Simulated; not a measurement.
## ZrO2 (P2_1/c):Cu_Zr, thermodynamic levels from a 96-atom cell

Wanted: the transition levels of a substitutional impurity in ZrO2 (P2_1/c), from a cell of 96 host atoms with 1 Zr taken out and 1 Cu put in.

Calculated with an electronic-structure code; place-levels on r2SCAN runs: charge-transition levels and formation energies with image-charge correction and potential alignment at the atomic sites; PAW set soft_1.

## Step 1: Set-up

The cell holds 96 atoms: 31 Zr, 64 O and 1 Cu. Cell: a = 10.304 Å, b = 10.454 Å, c = 10.658 Å, α = 90.0°, β = 99.4°, γ = 90.0°. It derives from ZrO2 (space group P2_1/c). Nearest the centre at fractional (0.638, 0.521, 0.605): Cu88 at 0.00 Å, O90 at 2.05 Å, O24 at 2.07 Å, O68 at 2.15 Å, O77 at 2.16 Å, O91 at 2.17 Å, O93 at 2.26 Å, O58 at 2.27 Å.

Screening for the image-charge correction: ε∞ = principal values (4.99, 5.46, 5.48), ε0 = principal values (17.55, 22.75, 24.92), computed on the host (DFPT, PBEsol, on the r2SCAN cell), and a cell off the functional's own equilibrium shifts the ionic part.

The cell's shortest repeat is 10.3 Å.

## Step 2: Charge states

A transition level is the Fermi level at which two charge states cost the same, so each charge needs its own total energy, at its own relaxed structure.

Each atom starts 0.05 Å or so off its site in a random direction. Forces are taken at one point at (¼, ¼, ¼). The cell holds 2 electrons more than the neutral one, with a uniform background that keeps it neutral on the whole. The electron count is odd, so at least one spin is unpaired; this run locks the moment at 1 μB.

The sampling was tested on the host first: at the k-points planned (1x1x1 shifted 0.25 0.25 0.25) its energy lies 0.000 eV an atom from the dense-mesh value, under the bound of 0.02 eV set for this test; that bounds the host's error, not the defect's.

One of the inputs; charge, spin and start change from state to state.

The input, qm2_M1.relax/input.yaml:

```yaml
crystal:
  lattice:
    - [10.30448712, 0.0, 0.00352834]
    - [0.0, 10.45403705, 0.0]
    - [-1.74354127, 0.0, 10.51483505]
  atoms:
    - { symbol: Zr, position: [0.36192815, 0.47894413, 0.39512011] }
    - { symbol: Zr, position: [0.36192815, 0.27105587, 0.14512011] }
[... 8 atom lines left out ...]
    - { symbol: O, position: [0.4653976, 0.33315554, 0.32798761] }
[... 11 atom lines left out ...]
    - { symbol: O, position: [0.4653976, 0.33315554, 0.82798761] }
    - { symbol: O, position: [0.4653976, 0.41684446, 0.57798761] }
[... 18 atom lines left out ...]
    - { symbol: O, position: [0.27519842, 0.62868602, 0.51104655] }
[... 5 atom lines left out ...]
    - { symbol: Zr, position: [0.86192815, 0.47894413, 0.39512011] }
[... 8 atom lines left out ...]
    - { symbol: O, position: [0.72480158, 0.37131398, 0.48895345] }
[... 2 atom lines left out ...]
    - { symbol: Zr, position: [0.86192815, 0.47894413, 0.89512011] }
    - { symbol: Zr, position: [0.86192815, 0.27105587, 0.64512011] }
[... 5 atom lines left out ...]
    - { symbol: O, position: [0.72480158, 0.37868602, 0.73895345] }
[... 3 atom lines left out ...]
    - { symbol: O, position: [0.9653976, 0.41684446, 0.57798761] }
[... 2 atom lines left out ...]
    - { symbol: Zr, position: [0.63807185, 0.72894413, 0.35487989] }
[... 1 atom line left out ...]
    - { symbol: O, position: [0.5346024, 0.58315554, 0.42201239] }
[... 8 atom lines left out ...]
    - { symbol: Zr, position: [0.86192815, 0.77105587, 0.64512011] }
    - { symbol: Zr, position: [0.63807185, 0.72894413, 0.85487989] }
    - { symbol: Cu, position: [0.63807185, 0.52105587, 0.60487989], spin: 1.0 }
    - { symbol: O, position: [0.5346024, 0.58315554, 0.92201239] }
    - { symbol: O, position: [0.5346024, 0.66684446, 0.67201239] }
    - { symbol: O, position: [0.77519842, 0.62868602, 0.51104655] }
[... 1 atom line left out ...]
    - { symbol: O, position: [0.77519842, 0.62131398, 0.76104655] }
[... 2 atom lines left out ...]
    - { symbol: O, position: [0.9653976, 0.91684446, 0.57798761] }
  host:
    repeats: [2, 2, 2]
    atoms:
      - { symbol: Zr, position: [0.7238563, 0.95788826, 0.79024022] }
      - { symbol: Zr, position: [0.7238563, 0.54211174, 0.29024022] }
      # ... 10 more atoms of the perfect host
total_charge: -2
basis:
  ecutwfc: 500
  xc_grid: 2
hamiltonian:
  xc: r2scan
  pseudopotentials: { kind: paw, paw: { folder: soft_1 } }
kpoints:
  mp_grid: { grid: [1, 1, 1], shift: [0.25, 0.25, 0.25] }
magnetization:
  spin_polarized: true
  initial_magnetization: 1
  spin_locking: { lock_magnetization: hard }
scf:
  occupations: { method: fixed }
  max_iter: 60
output:
  forces: true
  charged_corrections:
    epsilon: [[5.41, 0.0, 0.17], [0.0, 5.46, 0.0], [0.17, 0.0, 5.06]]
    static_epsilon: [[24.57, 0.0, 1.56], [0.0, 22.75, 0.0], [1.56, 0.0, 17.9]]
    defect_position: [0.638072, 0.521056, 0.60488]
relax:
  f_tol: 0.02
  max_steps: 80
  random_displacement: { amplitude: 0.05, seed: 8532 }
checkpoint:
  write: "../qm2_M1.relax.run"
  compress: false
  write_wavefunctions: true
  write_every: 100000
```

Started as:

```
dft run input.yaml --threads 5 --pin off --max-ram 37683MiB --backend cuda --events-out ev --progress --plain --runs-dir out
```

Defect states can disperse in a cell of this size, so the energy is taken again at a 2×2×2 shifted mesh, on the relaxed structure.

The run of this state that the levels use, under r2SCAN:

The input, qm2_M1.point/input.yaml:

```yaml
crystal:
  checkpoint: "../qm2_M1.relax.run"
  host: checkpoint
total_charge: -2
basis:
  ecutwfc: 500
  xc_grid: 2
hamiltonian:
  xc: r2scan
  pseudopotentials: { kind: paw, paw: { folder: soft_1 } }
kpoints:
  mp_grid: { grid: [2, 2, 2], shift: [0.5, 0.5, 0.5] }
magnetization:
  spin_polarized: true
  initial_magnetization: 1
  spin_locking: { lock_magnetization: hard }
scf:
  occupations: { method: fermi_dirac, width: 0.01 }
  max_iter: 60
output:
  forces: true
  eigenvalues: true
  charged_corrections:
    epsilon: [[5.41, 0.0, 0.17], [0.0, 5.46, 0.0], [0.17, 0.0, 5.06]]
    static_epsilon: [[24.57, 0.0, 1.56], [0.0, 22.75, 0.0], [1.56, 0.0, 17.9]]
    defect_position: [0.638072, 0.521056, 0.60488]
  eigenstates: { localisation: true }
  populations: true
  efg: {}
  band_densities: [{ bands: [v1, v1] }, { bands: [c1, c1] }]
  write_density: true
  write_potential: true
  volumetric_format: npy
  elf: true
checkpoint:
  read: "../qm2_M1.relax.run"
  write: "../qm2_M1.point.run"
  compress: false
  write_wavefunctions: false
  write_every: 100000
```

Relaxations under r2SCAN at one point at (¼, ¼, ¼); times on 1 × NVIDIA H100 80GB HBM3 with 5 threads of AMD EPYC 7R13 (Zen 3), shared host:

```csv
charge,moment (μB),occupations,outcome,steps,largest displacement against the far atoms (Å),time
−2,1,fixed,converged,9,0.26,23 s
−1,0,fixed,converged,15,0.33,35 s
−1,2,fixed,converged,7,0.28,21 s
0,1,fixed,converged,16,0.34,52 s
0,3,fixed,converged,11,0.30,28 s
+1,0,fixed,converged,10,0.35,22 s
+1,4,fixed,converged,13,0.32,35 s
+1,2,fixed,converged,13,0.36,34 s
```

Single points under r2SCAN at a 2×2×2 shifted mesh; times on 1 × NVIDIA H100 80GB HBM3 with 5 threads of AMD EPYC 7R13 (Zen 3), shared host:

```csv
charge,moment (μB),occupations,outcome,time
−2,1,fermi-dirac,converged,33 s
−1,0,fermi-dirac,converged,14 s
−1,2,fermi-dirac,converged,32 s
0,1,fermi-dirac,converged,35 s
0,3,fermi-dirac,converged,34 s
+1,0,fermi-dirac,converged,12 s
+1,4,fermi-dirac,converged,33 s
+1,2,fermi-dirac,converged,36 s
```

Distances (Å) from Cu88 to the nearest atoms after relaxation with r2SCAN:

```csv
charge,moment (μB),1.,2.,3.,4.,5.,6.
−2,1,O 1.92,O 2.09,O 2.10,O 2.14,O 2.29,O 2.38
−1,0,O 1.86,O 1.86,O 2.01,O 2.03,O 2.31,O 2.32
−1,2,O 1.93,O 1.97,O 2.04,O 2.11,O 2.13,O 2.26
0,1,O 1.86,O 1.88,O 2.01,O 2.07,O 2.11,O 2.16
0,3,O 1.93,O 1.96,O 2.04,O 2.08,O 2.14,O 2.20
+1,0,O 1.87,O 1.89,O 1.99,O 2.00,O 2.00,O 2.12
+1,4,O 1.93,O 1.98,O 2.01,O 2.03,O 2.11,O 2.15
+1,2,O 1.87,O 1.87,O 2.00,O 2.02,O 2.10,O 2.14
```

(Continued in part 2 of 2.)

[Logs are printed without paths, hosts, clocks, repeated set-up lines and the standing remarks that a program may print on its own settings, such as how far it seeks lower states.]

[Hosts, paths, dates, database ids (printed as entryN), source tags and the programs' standing remarks are cut or masked in the printed files.]

[Where a table of states has a column of steps, it counts the stored structures, which are thinned; the runs took as many ionic steps or more.]

[A defect's name tells the site on which it was built; relaxed atoms can leave that site.]

[For some hosts the program warned that the k-mesh of the response run may be too coarse for force constants and the static dielectric constant; such warnings are not shown here.]
